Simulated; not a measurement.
### Magnetic state of MgV2O4 (Magnesiocoulsonite) from several starts

The structure is cubic, space group Fd-3m (No. 227). The conventional cell has a = 8.420 Å, b = 8.420 Å, c = 8.420 Å, α = 90.00°, β = 90.00°, γ = 90.00°. Mg has 4 O at 1.95 Å nearest. V has 6 O at 2.03 Å nearest. Nearest to O lie 1 Mg at 1.95 Å and 3 V at 2.03 Å. Farther neighbours and most contacts between anions are not listed.

| Property | Result |
| --- | --- |
| method | PBE with U = 3.2 eV on V d; plane-wave spin-polarised DFT, collinear, default PAW files, self-consistent single point (and 1 further level or step) |
| program | unnamed code |
| settings of one run | cutoff 420 eV, 6×6×6 k-mesh, Fermi-Dirac occupations, smearing width 0.02 eV, start orbitals atoms |
| cost | 5 runs, 68 min in all on 8 threads of Arm Neoverse V1, shared host (the runs of this entry) |
| notes | In doubt: warnings of the run leave room for a lower electronic state (in some of the runs), so energies may not be the lowest and differences between runs may mislead. The program’s warnings: symmetry narrowed by occupation matrices. Functional: PBE with U = 3.2 eV on V d. The cell is a database entry; whether it is the phase that this substance takes at low temperature was not checked, so the results belong to this structure alone. |
| lowest state found | antiferromagnetic (initial antiferro ++−−) |
| largest site moment in that state | 1.53 μB |
| net moment a cell in that state | 0 μB |
| next state | ferrimagnetic, 1.41 meV a magnetic atom higher |

Of the runs that finished, the antiferromagnetic state from the start «antiferro ++−−» lies lowest, with moments up to 1.53 μB, 1.4 meV a magnetic atom below the next, a ferrimagnetic state. The two lowest states lie so close that the mesh, the functional or spin–orbit coupling could swap them.

[Hosts, paths, dates, database ids (printed as entryN), source tags and the programs' standing remarks are cut or masked in the printed files.]

[Where a cell is said to come from a database of computed structures, the database is the Materials Project.]
